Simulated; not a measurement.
# Angle-resolved view of the (111) face of CsCl-type NbRu (slab Nb5Ru6), part 2 of 3

Aim: the bands that angle-resolved photoemission would see on the (111) face of CsCl-type NbRu (slab Nb5Ru6), and the vacuum level.

DFT, PBEsol, plane-wave PAW, default files, scalar-relativistic (the session's first sound run).

So far: Starting point; Bands by layer.

## (2) Bands by layer (continued)

The DOS has structure finer than the step of the table below, so its rows give means over 0.25 eV, whole bins alone (the curve runs from -8.93 to 0.975 eV). Peaks (eV: height): total -4.625: 14.9, -3.625: 23.6, -2.525: 21.9, -1.625: 15.4; Ru 4d -4.425: 7.72, -3.625: 14.6, -2.525: 14.8, -1.625: 10.6; Nb 4d -4.625: 5.18, -3.625: 7.52, -2.525: 5.26; Ru 5s -4.825: 1.39, -3.725: 0.814, -2.425: 0.999, 0.075: 1.09; Nb 5s -4.825: 1.31, -2.425: 0.509, -0.425: 1.27.

* holds the states left over by the projection beside any projected weight of its own, shared among the starred shells. Table of DOS by E, zero at the Fermi level; means over each step; values in states/eV/cell:

```tsv
E (eV)	total	Ru 4d	Nb 4d	Ru 5s	Nb 5s	Nb 5p*	Ru 5p*
-7.75	0	0	0	0	0	0	0
-7.50	9.0e-4	0	0	3.7e-4	5.2e-4	5.8e-6	3.6e-6
-7.25	0.0617	2.0e-4	2.6e-4	0.0254	0.0352	4.3e-4	2.6e-4
-7.00	0.391	0.00157	0.00201	0.161	0.221	0.00331	0.00194
-6.75	0.550	0.00326	0.00415	0.226	0.307	0.00613	0.00342
-6.50	0.615	0.00709	0.00867	0.252	0.333	0.00934	0.00494
-6.25	0.578	0.0111	0.0129	0.235	0.304	0.0102	0.00525
-6.00	0.998	0.0368	0.0410	0.399	0.492	0.0191	0.00978
-5.75	1.53	0.137	0.142	0.558	0.652	0.0272	0.0142
-5.50	4.15	1.23	1.16	0.844	0.849	0.0471	0.0242
-5.25	7.92	3.20	2.63	1.03	0.951	0.0714	0.0345
-5.00	10.8	4.71	3.55	1.19	1.15	0.0986	0.0531
-4.75	13.5	6.18	4.57	1.34	1.18	0.130	0.0763
-4.50	14.4	7.57	4.96	0.812	0.898	0.121	0.0811
-4.25	11.8	6.62	3.76	0.417	0.806	0.0969	0.0763
-4.00	10.9	6.23	3.34	0.453	0.701	0.0875	0.0775
-3.75	20.2	12.1	6.44	0.739	0.609	0.143	0.126
-3.50	20.8	13.0	6.66	0.529	0.377	0.152	0.132
-3.25	17.3	11.1	5.37	0.340	0.277	0.138	0.119
-3.00	13.0	8.55	3.63	0.342	0.304	0.117	0.0915
-2.75	15.9	10.7	4.02	0.544	0.344	0.160	0.125
-2.50	21.3	14.3	5.14	0.923	0.478	0.257	0.184
-2.25	16.9	11.1	4.04	0.882	0.433	0.237	0.180
-2.00	11.7	7.56	2.75	0.725	0.336	0.202	0.168
-1.75	14.1	9.38	3.22	0.716	0.349	0.229	0.194
-1.50	13.7	9.75	2.56	0.608	0.392	0.210	0.183
-1.25	10.8	8.17	1.60	0.417	0.375	0.152	0.133
-1.00	7.45	5.85	0.867	0.299	0.261	0.0934	0.0855
-0.75	3.93	2.61	0.634	0.222	0.362	0.0515	0.0508
-0.50	9.43	5.09	2.62	0.434	0.995	0.132	0.159
-0.25	11.6	6.15	3.77	0.544	0.767	0.172	0.207
0.00	12.1	5.50	4.96	0.891	0.324	0.200	0.232
0.25	12.9	5.56	5.88	0.789	0.244	0.185	0.222
0.50	14.0	5.52	7.27	0.504	0.250	0.195	0.246
0.75	15.2	5.61	8.28	0.470	0.300	0.235	0.292
```

Sums over each group's atoms; a table of it gives point samples, which can step over narrow peaks. DOS of the group against E, zero at the Fermi level; 7 of 14 lines; values in states/eV:

```tsv
E (eV)	middle: Ru 4d	other layers: Ru 4d	other layers: Nb 4d	layer 3: Ru 4d	layer 1: Ru 4d	middle: Nb 4d	layer 2: Nb 4d
-8.88	0	0	0	0	0	0	0
-8.47	0	0	0	0	0	0	0
-7.88	0	0	0	0	0	0	0
-7.47	0	0	0	0	0	0	0
-6.88	8.2e-4	8.5e-4	0.00189	6.6e-4	1.9e-4	8.1e-4	5.2e-4
-6.47	0.00232	0.00280	0.00584	0.00196	8.4e-4	0.00170	0.00214
-5.88	0.0165	0.0187	0.0410	0.0124	0.00633	0.0100	0.00848
-5.47	0.796	0.270	0.786	0.189	0.0807	0.388	0.108
-4.88	2.85	1.20	2.69	0.729	0.469	0.859	0.418
-4.47	3.25	2.22	3.30	1.50	0.719	1.03	0.656
-4.08	2.12	1.67	1.89	1.09	0.571	0.552	0.442
-3.48	5.64	3.51	3.92	2.02	1.49	1.40	1.17
-3.08	3.61	2.88	2.22	1.54	1.33	0.846	1.07
-2.48	4.61	4.97	3.17	1.89	3.08	0.844	1.23
-2.08	2.23	2.79	1.60	1.04	1.75	0.548	0.632
-1.48	1.92	3.87	1.39	1.58	2.29	0.459	0.581
-1.07	1.15	3.01	0.601	1.59	1.42	0.282	0.225
-0.47	1.15	2.29	1.52	1.10	1.19	0.593	0.836
-0.07	1.48	1.98	2.19	1.10	0.882	1.07	1.23
0.53	2.52	1.47	3.99	1.04	0.425	2.01	1.37
0.93	2.18	1.93	5.41	1.20	0.730	2.11	2.02
```

This run's widths, added to any smearing of the DOS itself: Gaussian 0.45 eV, Lorentzian 0.1 eV plus 0.03 an eV of depth. Intensity against binding energy, zero at the Fermi level; values in % of the maximum within 13 eV:

```tsv
binding energy (eV)	21.2 eV	150 eV	1486.7 eV	8047.8 eV
-1.0	1.17	1.23	1.21	1.34
-0.5	3.07	3.17	2.99	3.37
0.0	31.1	31.7	28.9	32.9
0.5	42.5	45.5	43.5	52.7
1.0	38.7	43.4	46.9	49.2
1.5	63.9	70.0	73.2	74.9
2.0	70.5	75.6	76.8	80.5
2.5	92.6	97.5	99.6	99.5
3.0	82.7	84.6	85.5	81.0
3.5	99.6	99.7	99.4	94.6
4.0	72.5	73.2	71.7	77.0
4.5	65.4	66.3	63.0	78.0
5.0	47.9	49.7	45.8	70.3
5.5	19.9	22.2	19.7	41.3
6.0	4.77	6.77	5.62	19.7
6.5	2.02	3.38	2.73	11.9
7.0	1.21	2.03	1.65	7.05
7.5	0.822	1.03	0.922	2.31
8.0	0.611	0.686	0.640	1.14
8.5	0.477	0.522	0.493	0.787
```

Maxima picked by a test of local sharpness, so broad peaks and shoulders can be missing; peaks within 0.45 eV of a curve's cut are left out. Valence peaks, by row:

```tsv
photon energy (eV)	binding energy (eV)	height (% of the maximum within 13 eV)	main shell	its share (%)
21.2	4.45	65.77	Nb 4d	52.54
21.2	3.5	100	Ru 4d	52.6
21.2	2.5	93.01	Ru 4d	60.33
21.2	0.3	49.07	Nb 4d	50.18
150	4.45	66.55	Ru 4d	53.4
150	3.55	100	Ru 4d	60.21
150	2.5	97.96	Ru 4d	67.09
150	0.3	51.35	Ru 4d	55.67
1487	3.5	99.69	Ru 4d	78.51
1487	2.5	100	Ru 4d	82.62
1487	1.65	75.62	Ru 4d	84.54
1487	0.35	47.9	Ru 4d	75.11
8048	4.65	79.69	Ru 4d	43.4
8048	3.55	95.54	Ru 4d	65.88
8048	2.45	100	Ru 4d	66.15
8048	0.35	57.2	Ru 4d	50.58
```

From the Fermi level. Planar mean, electrostatic potential against z:

```tsv
z (Å)	planar mean, electrostatic potential (eV)
0.0	4.44
0.5	4.44
1.0	4.44
1.5	4.44
2.0	4.44
2.5	4.44
3.0	4.44
3.5	4.44
4.0	4.43
4.5	4.42
5.0	4.38
5.5	4.24
6.0	3.71
6.5	1.82
7.0	-5.51
7.5	-15.2
8.0	-16.0
8.5	-13.8
9.0	-13.8
9.5	-13.0
10.0	-12.6
10.5	-14.0
11.0	-13.5
11.5	-11.9
12.0	-12.9
12.5	-13.9
13.0	-13.4
13.5	-12.3
14.0	-13.9
14.5	-13.8
15.0	-14.6
15.5	-16.9
16.0	-9.62
16.5	-0.0709
17.0	3.25
17.5	4.11
18.0	4.35
18.5	4.41
19.0	4.43
19.5	4.44
20.0	4.44
20.5	4.44
21.0	4.44
21.5	4.44
22.0	4.44
22.5	4.44
23.0	4.44
```

Shapes are the site's partial DOS without matrix elements, which overweights lines from ligand s bands. Intensity against emission energy less the core level's binding energy, zero at the Fermi level; read off at these points; values in % of the unpolarised maximum:

```tsv
emission energy less the core level's binding energy (eV)	Ru L-beta2	Nb L-beta2
-8.93	5.84	5.36
-8.62	6.53	6.05
-8.32	7.36	6.89
-8.12	8.00	7.56
-7.83	9.15	8.77
-7.53	10.6	10.3
-7.22	12.3	12.3
-7.03	13.8	14.0
-6.72	16.5	17.2
-6.42	20.1	21.7
-6.12	24.8	27.8
-5.83	30.8	36.2
-5.62	35.7	43.0
-5.33	44.0	54.7
-5.03	53.1	66.5
-4.72	62.4	77.0
-4.42	71.5	85.4
-4.22	77.3	90.0
-3.92	85.3	95.8
-3.62	92.0	99.4
-3.33	96.7	99.7
-3.12	98.6	98.2
-2.83	100.0	94.4
-2.73	100.0	92.8
-2.52	99.3	89.3
-2.23	96.6	82.9
-1.93	92.0	75.5
-1.73	88.1	70.2
-1.43	81.2	62.5
-1.12	73.3	55.8
-0.82	64.8	51.0
-0.53	56.3	47.5
-0.33	50.7	44.8
-0.03	42.2	38.6
0.28	34.1	30.8
0.57	27.1	23.6
0.78	23.4	19.8
1.07	18.9	15.4
1.38	15.5	12.4
```

Sums over each group's atoms; left-over states aren't shared out by site. Site centres, by row:

```tsv
group	element	shell	occupied states	centre of occupied part (eV)	centre up to the window's top (eV)
layer 1	Ru	5s	0.703	-2.636	-1.984
layer 1	Ru	4d	7.26	-2.342	-2.116
layer 2	Nb	5s	0.8515	-2.959	-2.674
layer 2	Nb	4d	3.937	-2.641	-1.665
layer 3	Ru	5s	0.6869	-3.785	-3.215
layer 3	Ru	4d	7.258	-2.703	-2.253
middle	Ru	5s	1.367	-4.213	-3.87
middle	Ru	4d	14.48	-3.154	-2.606
middle	Nb	5s	0.7337	-4.388	-4.102
middle	Nb	4d	4.034	-3.097	-1.883
other layers	Nb	5s	2.341	-3.745	-3.424
other layers	Nb	4d	11.98	-3.138	-2.148
other layers	Ru	5s	1.39	-3.204	-2.565
other layers	Ru	4d	14.52	-2.523	-2.187
```

Window up to 1.0 eV. Shell moments, by row:

```tsv
element	shell	occupied states an atom	centre of occupied part (eV)	rms width of occupied part (eV)	centre up to the window's top (eV)	rms width up to the window's top (eV)
Ru	5s	0.6911	-3.536	1.827	-2.962	2.201
Ru	5p*	0.1129	-2.349	1.496	-1.469	1.844
Ru	4d	7.253	-2.733	1.34	-2.331	1.657
Nb	5s	0.7853	-3.694	1.953	-3.385	2.184
Nb	5p*	0.1633	-2.617	1.528	-1.897	1.901
Nb	4d	3.99	-3.032	1.46	-1.993	2.06
```

The spectra weight each projected shell by its atomic cross section (Dirac–Hartree–Slater) and angular factor, for linear light with the analyser at 10° from the polarisation. Broadening, on top of any smearing of the DOS itself: a Gaussian of 0.45 eV and a Lorentzian of 0.1 eV plus 0.03 times the binding energy (full widths), Fermi edge at 300 K. Each atom is damped by exp[−depth/(λ cos θ)], θ = 30° from the normal, λ from the universal curve. Curves are cut 10 eV under the photon energy, above any shell that the free atom's threshold puts out of reach, or at the lower edge of the window: 8.9 eV at 21.2 eV, 8.9 eV at 150 eV, 8.9 eV at 1486.7 eV and 8.9 eV at 8047.8 eV. A star in tables and legends marks shells that hold the states left over by the projection (1.1 % of the filled ones), a stand-in for orbitals that the files don't project on. Dipole terms alone, which is rough above 3 keV; no background, satellites or final-state effects.

How the area divides among the shells (%):

```tsv
shell	21.2 eV	150 eV	1486.7 eV	8047.8 eV
Ru 5s	0.1	3.2	1.9	19.1
Ru 4d	55.2	61.2	78.6	55.4
Nb 5s	0.1	2.6	1.5	14.3
Nb 4d	44.6	32.9	17.9	10.5
```

Regions along c: top from 13.8 to 19.7 Å, middle from 9.7 to 13.5 Å.

States with weight above 0.08 nearest the zero at K of the zone, within the window kept, -7.1 to 1.3 eV (levels that the program groups as degenerate share a row):

```tsv
E (eV)	weight, total	weight, top	weight, middle
-1.15	2.00	0.70	0.51
-0.51	2.00	0.78	0.34
-0.15	2.00	0.62	0.69
0.02	1.00	0.36	0.21
0.07	1.00	0.44	0.09
0.43	2.00	0.48	0.92
0.65	1.00	0.22	0.48
0.68	1.00	0.16	0.56
0.89	2.00	0.60	0.74
1.10	2.00	0.61	0.68
```

States with weight above 0.08 nearest the zero at Γ of the zone, within the window kept, -7.1 to 1.3 eV (levels that the program groups as degenerate share a row):

```tsv
E (eV)	weight, total	weight, top	weight, middle
-1.65	2.00	0.86	0.23
-1.65	2.00	0.93	0.10
-1.37	1.00	0.39	0.13
-0.28	2.00	0.91	0.09
-0.27	2.00	0.91	0.09
0.04	1.00	0.40	0.19
0.33	2.00	0.20	1.47
0.43	1.00	0.41	0.15
0.85	2.00	0.18	1.58
1.19	2.00	0.79	0.26
```

The largest force component on a free atom is 0.005 eV/Å, so the atoms are at rest for these settings too. At the Fermi level the DOS is 12.32 states/eV a cell, and on the broadened curves Ru 4d holds 45 % of the total there.

## (3) With spin–orbit coupling

This step: DFT, PBEsol, plane-wave PAW, default files, with spin-orbit coupling.

Spin–orbit coupling splits and shifts levels of heavy atoms, so the bands are solved again with spinors.

Input file input.yaml:

```yaml
crystal:
  lattice:
    - [4.5028559826, 0.0, 0.0]
    - [2.2514279913, 3.8995876705, 0.0]
    - [0.0, 0.0, 23.1914162855]
  atoms:
    - { symbol: Ru, position: [0.3333333333, 0.3333333333, 0.6772561137] }
    - { symbol: Nb, position: [0.6666666667, 0.6666666667, 0.6546084652] }
    - { symbol: Ru, position: [0.0, 0.0, 0.6153817199] }
    - { symbol: Nb, position: [0.3333333333, 0.3333333333, 0.5775317565] }
    - { symbol: Ru, position: [0.6666666667, 0.6666666667, 0.539632837] }
    - { symbol: Nb, position: [0.0, 0.0, 0.5] }
    - { symbol: Ru, position: [0.3333333333, 0.3333333333, 0.460367163] }
    - { symbol: Nb, position: [0.6666666667, 0.6666666667, 0.4224682435] }
    - { symbol: Ru, position: [0.0, 0.0, 0.3846182801] }
    - { symbol: Nb, position: [0.3333333333, 0.3333333333, 0.3453915348] }
    - { symbol: Ru, position: [0.6666666667, 0.6666666667, 0.3227438863] }
kpoints:
  mp_grid: { grid: [12, 12, 1] }
  band_path:
    path:
      - [0.6666666666667, 0.3333333333333, 0.0]
      - [0.0, 0.0, 0.0]
      - [0.5, 0.0, 0.0]
      - [0.6666666666667, 0.3333333333333, 0.0]
    npoints: 20
scf:
  occupations: { method: fermi_dirac, width: 0.05 }
  n_extra_bands: 24
hamiltonian:
  xc: pbesol
  pseudopotentials: { kind: paw_fr }
output:
  forces: true
  write_potential: true
  volumetric_format: []
  fatbands: true
magnetization:
  noncollinear: true
  spin_orbit: true
```

The run is started by

```
dft run input.yaml --threads 8 --pin off --max-ram 20480MiB --backend cpu --events-out ev --progress --plain --runs-dir out
```

Numbers of over 12 decimals in the logs are rounded to 6 here.

The program printed:

```text
[...]
non-collinear run that drives no moment, with spin-orbit: no starting moment large enough to seed its density (crystal.atoms[].spin), no starting occupations that ask for one, no magnetisation constraint and no magnetic field, so the semilocal B_xc is pinned to zero
Crystal: 11 atoms, lattice volume = 407.225 Å³
Basis set: ecut = 420 eV, 7967 PW (Γ), exchange–correlation on 64×64×320 points (8 copies of the dense FFT grid, shifted against one another)
Bands: 185, of which v1, the nominal top of the filled ones, is band 161 counted from 1 (160 counted from 0)
Symmetry: 12 space group operations + 12 with time reversal
[...]
k-points: 19 of 144
Projection manifold: j_resolved (fully-relativistic pseudo-atomic orbitals)
[...]
SCF iter   1: F=—  HF=-57394.719338 eV  |F-HF|=—  |Δ(HF+E_count)|=         —  Δρ=6.51e-2  dr2=3.40e1  dr2_m=0.00e0 (ungated)  ethr=3.10e-3  |M|=0.00e0 ∫|m|=0.00e0 μB  |m|>n=0.0e0 m-floor=0.0e0 τ_xc=0.0e0  β_m=1.00  ⟨swp⟩=9.6  Hψ=19212  notcnv=0
[...]
spin=Noncollinear: LDOS preconditioning applied to the charge; magnetization (m_x, m_y, m_z) channels mix plain (no charge-response kernel on spin).
SCF iter   2: F=—  HF=-57390.826854 eV  |F-HF|=—  |Δ(HF+E_count)|=    3.89e0  Δρ=5.27e-2  dr2=2.23e1  dr2_m=0.00e0 (ungated)  ethr=3.10e-3  |M|=0.00e0 ∫|m|=0.00e0 μB  |m|>n=0.0e0 m-floor=0.0e0 τ_xc=0.0e0  β_m=0.80  ⟨swp⟩=4.4  Hψ=9728  notcnv=0  defer=10
[...]
SCF iter  12: F=-57386.429034 eV  HF=-57386.429034 eV  |F-HF|=3.19e-8  |Δ(HF+E_count)|=   4.71e-8  Δρ=1.51e-6  dr2=1.13e-8  dr2_m=0.00e0 (ungated)  ethr=6.21e-11  |M|=0.00e0 ∫|m|=0.00e0 μB  |m|>n=0.0e0 m-floor=0.0e0 τ_xc=0.0e0  ⟨swp⟩=16.6  Hψ=29249  notcnv=0
SCF 1 converged in 12 iterations: F = -57386.429034 eV  dr2 = 1.13e-8
[...]
NSCF: frozen V_eff on 61 k-points
[...]
SCF converged after 12 iterations
Magnetization: |M| = 0.0000 μB,  M = (+0.0000, +0.0000, +0.0000) μB
Absolute magnetization: 0.0000 μB (∫|m|)
  site 0: m = (+0.0000, +0.0000, +0.0000) μB, |m| = 0.0000 μB  (R = 0.95 Å)
  site 1: m = (+0.0000, +0.0000, +0.0000) μB, |m| = 0.0000 μB  (R = 1.09 Å)
  site 2: m = (+0.0000, +0.0000, +0.0000) μB, |m| = 0.0000 μB  (R = 1.10 Å)
  site 3: m = (+0.0000, +0.0000, +0.0000) μB, |m| = 0.0000 μB  (R = 0.95 Å)
  site 4: m = (+0.0000, +0.0000, +0.0000) μB, |m| = 0.0000 μB  (R = 1.10 Å)
  site 5: m = (+0.0000, +0.0000, +0.0000) μB, |m| = 0.0000 μB  (R = 1.10 Å)
  site 6: m = (+0.0000, +0.0000, +0.0000) μB, |m| = 0.0000 μB  (R = 1.10 Å)
  site 7: m = (+0.0000, +0.0000, +0.0000) μB, |m| = 0.0000 μB  (R = 0.95 Å)
  site 8: m = (+0.0000, +0.0000, +0.0000) μB, |m| = 0.0000 μB  (R = 1.10 Å)
  site 9: m = (+0.0000, +0.0000, +0.0000) μB, |m| = 0.0000 μB  (R = 1.09 Å)
  site 10: m = (+0.0000, +0.0000, +0.0000) μB, |m| = 0.0000 μB  (R = 0.95 Å)
Free energy (F): -57386.429034 eV
[...]
Internal energy: -57386.326123 eV  (E = F + TS)
E sigma→0 (E₀):  -57386.377579 eV
Entropy (-TS):   -0.102911 eV (-9.356 meV/atom)
Fermi energy:    6.268385 eV
[...]
--- Forces (eV/Å), atoms counted from 1 ---
  atom   1  Ru     0.00000000     0.00000000     0.02046643
  atom   2  Nb     0.00000000     0.00000000     0.00095555
  atom   3  Ru     0.00000000     0.00000000    -0.00088662
  atom   4  Nb     0.00000000    -0.00000000    -0.01315115
  atom   5  Ru     0.00000000    -0.00000000     0.31104390
  atom   6  Nb     0.00000000     0.00000000     0.00000000
  atom   7  Ru    -0.00000000     0.00000000    -0.31104390
  atom   8  Nb     0.00000000     0.00000000     0.01315115
  atom   9  Ru     0.00000000    -0.00000000     0.00088662
  atom  10  Nb     0.00000000    -0.00000000    -0.00095555
  atom  11  Ru     0.00000000    -0.00000000    -0.02046643
  max |Σ_I F_I| component: 2.08e-17 eV/Å
--- Band table (eV; the first three rows and the last of 19) ---
  k-point 0: bands = [... 157 lower, 5.9872, 5.9940, 5.9940, 6.0122, 6.0122, 6.3055, 6.3055, 6.5757, ... 20 higher]
  k-point 1: bands = [... 157 lower, 5.9581, 5.9716, 5.9716, 6.0199, 6.0199, 6.3749, 6.3749, 6.6139, ... 20 higher]
  k-point 2: bands = [... 157 lower, 5.9077, 5.9143, 5.9143, 6.1044, 6.1044, 6.4450, 6.4450, 6.7144, ... 20 higher]
  k-point 18: bands = [... 157 lower, 5.7872, 6.0984, 6.0984, 6.1444, 6.1444, 6.2844, 6.2844, 6.3372, ... 20 higher]
```

The job ended after 13 min (8 threads of Arm Neoverse V1, shared host; peak memory 9.5 GiB).

This step gave:

- free energy: -57386.4290 eV
- energy at zero smearing: -57386.3776 eV
- smearing term TS: 0.1029 eV
- work function, upper face: 4.440 eV
- work function, lower face: 4.440 eV

The electronic bands at the labelled points (eV, zero at the Fermi level; # counts the bands kept):

```tsv
point	#57	#58	#59	#60	#61	#62	#63	#64
K	-0.17	-0.17	-0.12	-0.12	0.02	0.02	0.07	0.07
halfway	-0.12	-0.12	0.02	0.02	0.12	0.12	0.32	0.32
Γ	-0.27	-0.27	-0.26	-0.26	0.04	0.04	0.31	0.31
halfway	-0.32	-0.32	0.03	0.03	0.23	0.23	0.29	0.29
M	-0.24	-0.24	-0.08	-0.08	0.28	0.28	0.40	0.40
halfway	-0.07	-0.07	0.05	0.05	0.17	0.17	0.37	0.37
K	-0.17	-0.17	-0.12	-0.12	0.02	0.02	0.07	0.07
```

The two runs compared:

```tsv
quantity	this run	base run	difference
work function, upper face (eV)	4.4399	4.4383	0.00160
work function, lower face (eV)	4.4399	4.4383	0.00160
```

Of the bands kept, 2 cross the Fermi level on this path (spinor bands, one electron each).

(Continued in part 3 of 3.)

[Logs are printed without paths, hosts, clocks, repeated set-up lines and the standing remarks that a program may print on its own settings, such as how far it seeks lower states.]

[Hosts, paths, dates, database ids (printed as entryN), source tags and the programs' standing remarks are cut or masked in the printed files.]

[Maps of the electrostatic potential energy from the program leave out the sawtooth potential of an applied field or a dipole correction, so their vacuum need not be flat; work functions include it.]
